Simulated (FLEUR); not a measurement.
# How the functional moves the magnetism of NaFeAs, part 3 of 4

Two starts of NaFeAs are run at each set of the functional. What moves?

FLEUR MaX-R8.1; several functionals; all-electron FLAPW, Dirac cores, scalar-relativistic bands.

So far, largest spin moment in the muffin-tin sphere (μB): step 2 (rung 1 (LDA (VWN)), start ferro ++, LDA LAPW, FLEUR) 2.37; step 4 (rung 2 (PBE), start ferro ++, PBE LAPW, FLEUR) 2.48; step 5 (rung 2 (PBE), start antiferro +-, PBE LAPW, FLEUR) 2.28; step 6 (rung 3 (PBEsol), start ferro ++, PBEsol LAPW, FLEUR) 2.47; step 7 (rung 3 (PBEsol), start antiferro +-, PBEsol LAPW, FLEUR) 2.26.

### Step 8. Set 4 (revPBE), start ferro ++

Level of this step: revPBE; all-electron FLAPW, Dirac cores, scalar-relativistic bands (FLEUR).

File inp.xml:

```
<?xml version="1.0" encoding="UTF-8" standalone="no"?>
<fleurInput fleurInputVersion="0.39">
   <comment>
      NaFeAs
   </comment>
   <calculationSetup>
      <cutoffs Kmax="3.6" Gmax="10.8" GmaxXC="10.8" numbands="0"/>
      <scfLoop itmax="90" minDistance="0.00002" maxIterBroyd="15" imix="Anderson" alpha="0.05" precondParam="0.0" spinf="2.0" sdNocoIR="T"/>
      <coreElectrons ctail="T" frcor="F" kcrel="0" coretail_lmax="0"/>
      <xcFunctional name="rpbe" relativisticCorrections="F"/>
      <magnetism jspins="2"/>
      <soc l_soc="F" theta="0.0" phi="0.0" spav="F"/>
      <expertModes spex="0" secvar="F"/>
      <geometryOptimization l_f="F" forcealpha="1.0" forcemix="BFGS" epsdisp="0.00001" epsforce="0.00001"/>
      <ldaU l_linMix="F" mixParam="0.05" spinf="1.0"/>
   </calculationSetup>
   <cell>
      <bzIntegration valenceElectrons="80.0" mode="hist" fermiSmearingEnergy="0.00110248">
         <kPointListSelection listName="default-1"/>
         <xi:include xmlns:xi="http://www.w3.org/2001/XInclude" href="kpts.xml"> </xi:include>
      </bzIntegration>
      <xi:include xmlns:xi="http://www.w3.org/2001/XInclude" href="sym.xml"> </xi:include>
      <bulkLattice scale="1.0">
         <bravaisMatrix>
            <row-1>    7.3260292394899773     0.0000000000000000     0.0000000000000000</row-1>
            <row-2>    0.0000000000000000     7.3260292394899773     0.0000000000000000</row-2>
            <row-3>    0.0000000000000000     0.0000000000000000    13.8368888134948911</row-3>
         </bravaisMatrix>
      </bulkLattice>
   </cell>
   <atomSpecies>
      <species name="Sodium (Na)" element="Na" atomicNumber="11">
         <mtSphere radius="2.8" gridPoints="925" logIncrement="0.012"/>
         <atomicCutoffs lmax="10" lnonsphr="8"/>
         <electronConfig flipSpins="F">
            <coreConfig>(1s1/2)</coreConfig>
            <valenceConfig>(2s1/2) (2p1/2) (2p3/2) (3s1/2)</valenceConfig>
            <stateOccupation state="(3s1/2)" spinUp="0.500000" spinDown="0.500000"/>
         </electronConfig>
         <energyParameters s="3" p="3" d="3" f="4"/>
         <lo type="SCLO" l="0" n="2" eDeriv="0"/>
         <lo type="SCLO" l="1" n="2" eDeriv="0"/>
      </species>
      <species name="Iron (Fe) 2.801" element="Fe" atomicNumber="26">
         <mtSphere radius="2.3" gridPoints="761" logIncrement="0.016"/>
         <atomicCutoffs lmax="8" lnonsphr="6"/>
         <electronConfig flipSpins="F">
            <coreConfig>(1s1/2) (2s1/2) (2p1/2) (2p3/2)</coreConfig>
            <valenceConfig>(3s1/2) (3p1/2) (3p3/2) (4s1/2) (3d3/2) (3d5/2)</valenceConfig>
            <stateOccupation state="(3d3/2)" spinUp="1.4005" spinDown="0.9995"/>
            <stateOccupation state="(3d5/2)" spinUp="3.0" spinDown="0.6"/>
         </electronConfig>
         <energyParameters s="4" p="4" d="3" f="4"/>
         <lo type="SCLO" l="0" n="3" eDeriv="0"/>
         <lo type="SCLO" l="1" n="3" eDeriv="0"/>
      </species>
      <species name="Arsenic (As)" element="As" atomicNumber="33">
         <mtSphere radius="2.3" gridPoints="761" logIncrement="0.016"/>
         <atomicCutoffs lmax="8" lnonsphr="6"/>
         <electronConfig flipSpins="F">
            <coreConfig>(1s1/2) (2s1/2) (2p1/2) (2p3/2) (3s1/2) (3p1/2) (3p3/2)</coreConfig>
            <valenceConfig>(4s1/2) (3d3/2) (3d5/2) (4p1/2) (4p3/2)</valenceConfig>
            <stateOccupation state="(4p1/2)" spinUp="0.500000" spinDown="0.500000"/>
            <stateOccupation state="(4p3/2)" spinUp="1.000000" spinDown="1.000000"/>
         </electronConfig>
         <energyParameters s="4" p="4" d="3" f="4"/>
      </species>
   </atomSpecies>
   <atomGroups>
      <atomGroup species="Sodium (Na)">
         <relPos label="                   1">-1.000/4.000 1.000/4.000 .3571843000</relPos>
         <relPos label="                   2">1.000/4.000 -1.000/4.000 -.3571843000</relPos>
         <force calculate="T" relaxXYZ="TTT"/>
      </atomGroup>
      <atomGroup species="Iron (Fe) 2.801">
         <relPos label="                   3">-1.000/4.000 -1.000/4.000 .0000000000</relPos>
         <relPos label="                   4">1.000/4.000 1.000/4.000 .0000000000</relPos>
         <force calculate="T" relaxXYZ="TTT"/>
      </atomGroup>
      <atomGroup species="Arsenic (As)">
         <relPos label="                   5">1.000/4.000 -1.000/4.000 .2137191700</relPos>
         <relPos label="                   6">-1.000/4.000 1.000/4.000 -.2137191700</relPos>
         <force calculate="T" relaxXYZ="TTT"/>
      </atomGroup>
   </atomGroups>
   <output dos="F" band="F" slice="F">
      <bandDOS minEnergy="-.5*Htr" maxEnergy="0.5*Htr" sigma="0.015" storeEVData="T"/>
      <plotting iplot="0" polar="F">
         <plot TwoD="T" vec1="  1.0  0.0  0.0" vec2="  0.0  1.0  0.0" vec3="  0.0  0.0  1.0" zero="  0.0  0.0  0.0" file="plot"/>
      </plotting>
      <moessbauerParams electricFieldGradient="F" isomerShift="F" coreHyperfine="F" valenceHyperfine="F"/>
   </output>
</fleurInput>
```

File crystal.txt:

```
NaFeAs
&input film=F cartesian=F /
3.87676772000  0.00000000000  0.00000000000
0.00000000000  3.87676772000  0.00000000000
0.00000000000  0.00000000000  7.32216623000
1.8897261246
1.0 1.0 1.0

6
11 0.00000000000  0.50000000000  0.35718430000
11 0.50000000000  0.00000000000  0.64281570000
26 0.00000000000  0.00000000000  0.00000000000 : 2.801
26 0.50000000000  0.50000000000  0.00000000000 : 2.801
33 0.50000000000  0.00000000000  0.21371917000
33 0.00000000000  0.50000000000  0.78628083000

&kpt div1=8 div2=8 div3=4 gamma=T /
```

Run with:

```bash
OMP_NUM_THREADS=1 inpgen -f crystal.txt > inpgen.log  # inp.xml is then edited as shown
OMP_NUM_THREADS=1 mpirun -n 4 fleur_MPI > fleur.log
```

The log of the run:

```text
[banner, memory and clock lines left out]
Welcome to FLEUR        (www.flapw.de)
      MaX-Release 8.1          (www.max-centre.eu)

 ========== k-point set info ==========
 Selected k-point list: default-1
 k-point list type: mesh
 0 x 0 x 0
 Number of k points: 48

 [... set-up left out ...]
 Iteration:     1   Distance:      19.02373308 me/bohr^3
 Iteration:     2   Distance:       6.57039469 me/bohr^3
 Iteration:     3   Distance:       5.85331253 me/bohr^3
 Iteration:     4   Distance:       5.74058798 me/bohr^3
 Iteration:     5   Distance:       3.33917903 me/bohr^3
[...]
<sumOfEigenvalues value="    -4254.8018821389">
               <coreElectrons value="-4186.7027158279"/>
               <valenceElectrons value="-68.0991663110"/>
            </sumOfEigenvalues>
         [... left out ...]
            <freeEnergy value="-7393.3936065693"/>
            <extrapolationTo0K value="-7393.3934686311"/>
         </totalEnergy>
         <densityConvergence units="me/bohr^3">
            <chargeDensity spin="1" distance="0.0000064501"/>
            <chargeDensity spin="2" distance="0.0000063169"/>
            <overallChargeDensity distance="0.0000107895"/>
            <spinDensity distance="0.0000068264"/>
         </densityConvergence>
      </iteration>
```

Run time: 3.4 min. Hardware: 4 MPI ranks of Arm Neoverse N1, shared host; peak memory 0.37 GiB.

This step gave:

| Quantity | Value |
| --- | --- |
| free energy | -201184.4891 eV |
| program's band gap on this mesh (in a metal only a level spacing) | 0.001037 eV |
| magnetization | 4.993 μB |
| final state | ferromagnetic, with opposed induced moments |
| largest moment | 2.509 μB |

The largest moment moves by +0.04 μB from set 3, at 0.97 times its CPU time.

### Step 9. Set 4 (revPBE), start antiferro +-

inp.xml, as its differences from that of step 8:

```diff
@@ -56,2 +56,15 @@
       </species>
+      <species name="Iron (Fe) -2.801" element="Fe" atomicNumber="26">
+         <mtSphere radius="2.3" gridPoints="761" logIncrement="0.016"/>
+         <atomicCutoffs lmax="8" lnonsphr="6"/>
+         <electronConfig flipSpins="F">
+            <coreConfig>(1s1/2) (2s1/2) (2p1/2) (2p3/2)</coreConfig>
+            <valenceConfig>(3s1/2) (3p1/2) (3p3/2) (4s1/2) (3d3/2) (3d5/2)</valenceConfig>
+            <stateOccupation state="(3d3/2)" spinUp="0.9995" spinDown="1.4005"/>
+            <stateOccupation state="(3d5/2)" spinUp="0.6" spinDown="3.0"/>
+         </electronConfig>
+         <energyParameters s="4" p="4" d="3" f="4"/>
+         <lo type="SCLO" l="0" n="3" eDeriv="0"/>
+         <lo type="SCLO" l="1" n="3" eDeriv="0"/>
+      </species>
       <species name="Arsenic (As)" element="As" atomicNumber="33">
@@ -70,4 +83,4 @@
       <atomGroup species="Sodium (Na)">
-         <relPos label="                   1">-1.000/4.000 1.000/4.000 .3571843000</relPos>
-         <relPos label="                   2">1.000/4.000 -1.000/4.000 -.3571843000</relPos>
+         <relPos label="                   1">.0000000000 1.000/2.000 .3571843000</relPos>
+         <relPos label="                   2">1.000/2.000 .0000000000 -.3571843000</relPos>
          <force calculate="T" relaxXYZ="TTT"/>
@@ -75,4 +88,7 @@
       <atomGroup species="Iron (Fe) 2.801">
-         <relPos label="                   3">-1.000/4.000 -1.000/4.000 .0000000000</relPos>
-         <relPos label="                   4">1.000/4.000 1.000/4.000 .0000000000</relPos>
+         <relPos label="                   3">.0000000000 .0000000000 .0000000000</relPos>
+         <force calculate="T" relaxXYZ="TTT"/>
+      </atomGroup>
+      <atomGroup species="Iron (Fe) -2.801">
+         <relPos label="                   4">1.000/2.000 1.000/2.000 .0000000000</relPos>
          <force calculate="T" relaxXYZ="TTT"/>
@@ -80,4 +96,4 @@
       <atomGroup species="Arsenic (As)">
-         <relPos label="                   5">1.000/4.000 -1.000/4.000 .2137191700</relPos>
-         <relPos label="                   6">-1.000/4.000 1.000/4.000 -.2137191700</relPos>
+         <relPos label="                   5">1.000/2.000 .0000000000 .2137191700</relPos>
+         <relPos label="                   6">.0000000000 1.000/2.000 -.2137191700</relPos>
          <force calculate="T" relaxXYZ="TTT"/>
```

crystal.txt, as its differences from that of step 8:

```diff
@@ -12,3 +12,3 @@
 26 0.00000000000  0.00000000000  0.00000000000 : 2.801
-26 0.50000000000  0.50000000000  0.00000000000 : 2.801
+26 0.50000000000  0.50000000000  0.00000000000 : -2.801
 33 0.50000000000  0.00000000000  0.21371917000
```

The log of the run:

```text
[banner, memory and clock lines left out]
Welcome to FLEUR        (www.flapw.de)
      MaX-Release 8.1          (www.max-centre.eu)

 ========== k-point set info ==========
 Selected k-point list: default-1
 k-point list type: mesh
 0 x 0 x 0
 Number of k points: 48

 [... set-up left out ...]
 Iteration:     1   Distance:      18.57615314 me/bohr^3
 Iteration:     2   Distance:       8.65363377 me/bohr^3
 Iteration:     3   Distance:       5.85882123 me/bohr^3
 Iteration:     4   Distance:       6.14524172 me/bohr^3
 Iteration:     5   Distance:       3.27996381 me/bohr^3
[...]
<sumOfEigenvalues value="    -4254.2614975459">
               <coreElectrons value="-4186.4303083729"/>
               <valenceElectrons value="-67.8311891730"/>
            </sumOfEigenvalues>
         [... left out ...]
            <freeEnergy value="-7393.3969040134"/>
            <extrapolationTo0K value="-7393.3966558578"/>
         </totalEnergy>
         <densityConvergence units="me/bohr^3">
            <chargeDensity spin="1" distance="0.0000141790"/>
            <chargeDensity spin="2" distance="0.0000059644"/>
            <overallChargeDensity distance="0.0000151785"/>
            <spinDensity distance="0.0000155836"/>
         </densityConvergence>
      </iteration>
```

Run time: 10 min. Hardware: 4 MPI ranks; peak memory 0.5 GiB.

This step gave:

| Quantity | Value |
| --- | --- |
| free energy | -201184.5788 eV |
| program's band gap on this mesh (in a metal only a level spacing) | 0.006483 eV |
| magnetization | 0 μB |
| final state | antiferromagnetic |
| largest moment | 2.325 μB |

This start lies -44.9 meV a seeded atom from the first, a change of +2.8 meV since set 3; its largest moment is 2.33 μB.

### Step 10. Set 5 (Wu-Cohen GGA), start ferro ++

inp.xml, as its differences from that of step 9:

```diff
@@ -9,3 +9,3 @@
       <coreElectrons ctail="T" frcor="F" kcrel="0" coretail_lmax="0"/>
-      <xcFunctional name="rpbe" relativisticCorrections="F"/>
+      <xcFunctional name="wc" relativisticCorrections="F"/>
       <magnetism jspins="2"/>
@@ -56,15 +56,2 @@
       </species>
-      <species name="Iron (Fe) -2.801" element="Fe" atomicNumber="26">
-         <mtSphere radius="2.3" gridPoints="761" logIncrement="0.016"/>
-         <atomicCutoffs lmax="8" lnonsphr="6"/>
-         <electronConfig flipSpins="F">
-            <coreConfig>(1s1/2) (2s1/2) (2p1/2) (2p3/2)</coreConfig>
-            <valenceConfig>(3s1/2) (3p1/2) (3p3/2) (4s1/2) (3d3/2) (3d5/2)</valenceConfig>
-            <stateOccupation state="(3d3/2)" spinUp="0.9995" spinDown="1.4005"/>
-            <stateOccupation state="(3d5/2)" spinUp="0.6" spinDown="3.0"/>
-         </electronConfig>
-         <energyParameters s="4" p="4" d="3" f="4"/>
-         <lo type="SCLO" l="0" n="3" eDeriv="0"/>
-         <lo type="SCLO" l="1" n="3" eDeriv="0"/>
-      </species>
       <species name="Arsenic (As)" element="As" atomicNumber="33">
@@ -83,4 +70,4 @@
       <atomGroup species="Sodium (Na)">
-         <relPos label="                   1">.0000000000 1.000/2.000 .3571843000</relPos>
-         <relPos label="                   2">1.000/2.000 .0000000000 -.3571843000</relPos>
+         <relPos label="                   1">-1.000/4.000 1.000/4.000 .3571843000</relPos>
+         <relPos label="                   2">1.000/4.000 -1.000/4.000 -.3571843000</relPos>
          <force calculate="T" relaxXYZ="TTT"/>
@@ -88,7 +75,4 @@
       <atomGroup species="Iron (Fe) 2.801">
-         <relPos label="                   3">.0000000000 .0000000000 .0000000000</relPos>
-         <force calculate="T" relaxXYZ="TTT"/>
-      </atomGroup>
-      <atomGroup species="Iron (Fe) -2.801">
-         <relPos label="                   4">1.000/2.000 1.000/2.000 .0000000000</relPos>
+         <relPos label="                   3">-1.000/4.000 -1.000/4.000 .0000000000</relPos>
+         <relPos label="                   4">1.000/4.000 1.000/4.000 .0000000000</relPos>
          <force calculate="T" relaxXYZ="TTT"/>
@@ -96,4 +80,4 @@
       <atomGroup species="Arsenic (As)">
-         <relPos label="                   5">1.000/2.000 .0000000000 .2137191700</relPos>
-         <relPos label="                   6">.0000000000 1.000/2.000 -.2137191700</relPos>
+         <relPos label="                   5">1.000/4.000 -1.000/4.000 .2137191700</relPos>
+         <relPos label="                   6">-1.000/4.000 1.000/4.000 -.2137191700</relPos>
          <force calculate="T" relaxXYZ="TTT"/>
```

crystal.txt, as its differences from that of step 9:

```diff
@@ -12,3 +12,3 @@
 26 0.00000000000  0.00000000000  0.00000000000 : 2.801
-26 0.50000000000  0.50000000000  0.00000000000 : -2.801
+26 0.50000000000  0.50000000000  0.00000000000 : 2.801
 33 0.50000000000  0.00000000000  0.21371917000
```

The log of the run:

```text
[banner, memory and clock lines left out]
Welcome to FLEUR        (www.flapw.de)
      MaX-Release 8.1          (www.max-centre.eu)

 ========== k-point set info ==========
 Selected k-point list: default-1
 k-point list type: mesh
 0 x 0 x 0
 Number of k points: 48

 [... set-up left out ...]
 Iteration:     1   Distance:      19.59511093 me/bohr^3
 Iteration:     2   Distance:       7.68769891 me/bohr^3
 Iteration:     3   Distance:       5.71090554 me/bohr^3
 Iteration:     4   Distance:       5.55429387 me/bohr^3
 Iteration:     5   Distance:       3.57959707 me/bohr^3
[...]
<sumOfEigenvalues value="    -4254.3953242439">
               <coreElectrons value="-4185.8341836823"/>
               <valenceElectrons value="-68.5611405617"/>
            </sumOfEigenvalues>
         [... left out ...]
            <freeEnergy value="-7390.5923408835"/>
            <extrapolationTo0K value="-7390.5921907946"/>
         </totalEnergy>
         <densityConvergence units="me/bohr^3">
            <chargeDensity spin="1" distance="0.0000056558"/>
            <chargeDensity spin="2" distance="0.0000119099"/>
            <overallChargeDensity distance="0.0000113646"/>
            <spinDensity distance="0.0000147823"/>
         </densityConvergence>
      </iteration>
```

Wall time 3.6 min (4 MPI ranks); peak memory 0.37 GiB.

This step gave:

```
free energy                                                       : -201108.2628 eV
program's band gap on this mesh (in a metal only a level spacing) : 0.008491 eV
magnetization                                                     : 4.889 μB
final state                                                       : ferromagnetic, with opposed induced moments
largest moment                                                    : 2.442 μB
```

The largest moment moves by -0.07 μB from set 4, at 1.0 times its CPU time.

### Step 11. Set 5 (Wu-Cohen GGA), start antiferro +-

inp.xml, as its differences from that of step 10:

```diff
@@ -56,2 +56,15 @@
       </species>
+      <species name="Iron (Fe) -2.801" element="Fe" atomicNumber="26">
+         <mtSphere radius="2.3" gridPoints="761" logIncrement="0.016"/>
+         <atomicCutoffs lmax="8" lnonsphr="6"/>
+         <electronConfig flipSpins="F">
+            <coreConfig>(1s1/2) (2s1/2) (2p1/2) (2p3/2)</coreConfig>
+            <valenceConfig>(3s1/2) (3p1/2) (3p3/2) (4s1/2) (3d3/2) (3d5/2)</valenceConfig>
+            <stateOccupation state="(3d3/2)" spinUp="0.9995" spinDown="1.4005"/>
+            <stateOccupation state="(3d5/2)" spinUp="0.6" spinDown="3.0"/>
+         </electronConfig>
+         <energyParameters s="4" p="4" d="3" f="4"/>
+         <lo type="SCLO" l="0" n="3" eDeriv="0"/>
+         <lo type="SCLO" l="1" n="3" eDeriv="0"/>
+      </species>
       <species name="Arsenic (As)" element="As" atomicNumber="33">
@@ -70,4 +83,4 @@
       <atomGroup species="Sodium (Na)">
-         <relPos label="                   1">-1.000/4.000 1.000/4.000 .3571843000</relPos>
-         <relPos label="                   2">1.000/4.000 -1.000/4.000 -.3571843000</relPos>
+         <relPos label="                   1">.0000000000 1.000/2.000 .3571843000</relPos>
+         <relPos label="                   2">1.000/2.000 .0000000000 -.3571843000</relPos>
          <force calculate="T" relaxXYZ="TTT"/>
@@ -75,4 +88,7 @@
       <atomGroup species="Iron (Fe) 2.801">
-         <relPos label="                   3">-1.000/4.000 -1.000/4.000 .0000000000</relPos>
-         <relPos label="                   4">1.000/4.000 1.000/4.000 .0000000000</relPos>
+         <relPos label="                   3">.0000000000 .0000000000 .0000000000</relPos>
+         <force calculate="T" relaxXYZ="TTT"/>
+      </atomGroup>
+      <atomGroup species="Iron (Fe) -2.801">
+         <relPos label="                   4">1.000/2.000 1.000/2.000 .0000000000</relPos>
          <force calculate="T" relaxXYZ="TTT"/>
@@ -80,4 +96,4 @@
       <atomGroup species="Arsenic (As)">
-         <relPos label="                   5">1.000/4.000 -1.000/4.000 .2137191700</relPos>
-         <relPos label="                   6">-1.000/4.000 1.000/4.000 -.2137191700</relPos>
+         <relPos label="                   5">1.000/2.000 .0000000000 .2137191700</relPos>
+         <relPos label="                   6">.0000000000 1.000/2.000 -.2137191700</relPos>
          <force calculate="T" relaxXYZ="TTT"/>
```

crystal.txt, as its differences from that of step 10:

```diff
@@ -12,3 +12,3 @@
 26 0.00000000000  0.00000000000  0.00000000000 : 2.801
-26 0.50000000000  0.50000000000  0.00000000000 : 2.801
+26 0.50000000000  0.50000000000  0.00000000000 : -2.801
 33 0.50000000000  0.00000000000  0.21371917000
```

The log of the run:

```text
[banner, memory and clock lines left out]
Welcome to FLEUR        (www.flapw.de)
      MaX-Release 8.1          (www.max-centre.eu)

 ========== k-point set info ==========
 Selected k-point list: default-1
 k-point list type: mesh
 0 x 0 x 0
 Number of k points: 48

 [... set-up left out ...]
 Iteration:     1   Distance:      19.29398811 me/bohr^3
 Iteration:     2   Distance:       9.76487335 me/bohr^3
 Iteration:     3   Distance:       6.43271295 me/bohr^3
 Iteration:     4   Distance:       6.22176420 me/bohr^3
 Iteration:     5   Distance:       3.71152320 me/bohr^3
[...]
<sumOfEigenvalues value="    -4253.8772621889">
               <coreElectrons value="-4185.5811469472"/>
               <valenceElectrons value="-68.2961152417"/>
            </sumOfEigenvalues>
         [... left out ...]
            <freeEnergy value="-7390.5963065589"/>
            <extrapolationTo0K value="-7390.5960241571"/>
         </totalEnergy>
         <densityConvergence units="me/bohr^3">
            <chargeDensity spin="1" distance="0.0000055939"/>
            <chargeDensity spin="2" distance="0.0000065476"/>
            <overallChargeDensity distance="0.0000089558"/>
            <spinDensity distance="0.0000082535"/>
         </densityConvergence>
      </iteration>
```

The job ended after 10 min (4 MPI ranks; peak memory 0.5 GiB; 42 min of CPU time).

Read from the output:

```yaml
free_energy: -201108.3707 eV
program_s_band_gap_on_this_mesh_in_a_metal_only_a_level_spacing: 0.005639 eV
magnetization: 0 μB
final_state: antiferromagnetic
largest_moment: 2.231 μB
```

This start lies -54.0 meV a seeded atom from the first, a change of -9.1 meV since set 4; its largest moment is 2.23 μB.

(Part 3 of 4 ends here.)

[Logs and program files are shortened in this print: banners, set-up blocks, solver, clock and traceback lines can be left out without a mark of their own.]

[Logs are printed without paths, hosts, clocks, repeated set-up lines and the standing remarks that a program may print on its own settings, such as how far it seeks lower states.]

[Hosts, paths, dates, database ids (printed as entryN), source tags and the programs' standing remarks are cut or masked in the printed files.]

[Where a cell is said to come from a database of computed structures, the database is the Materials Project.]
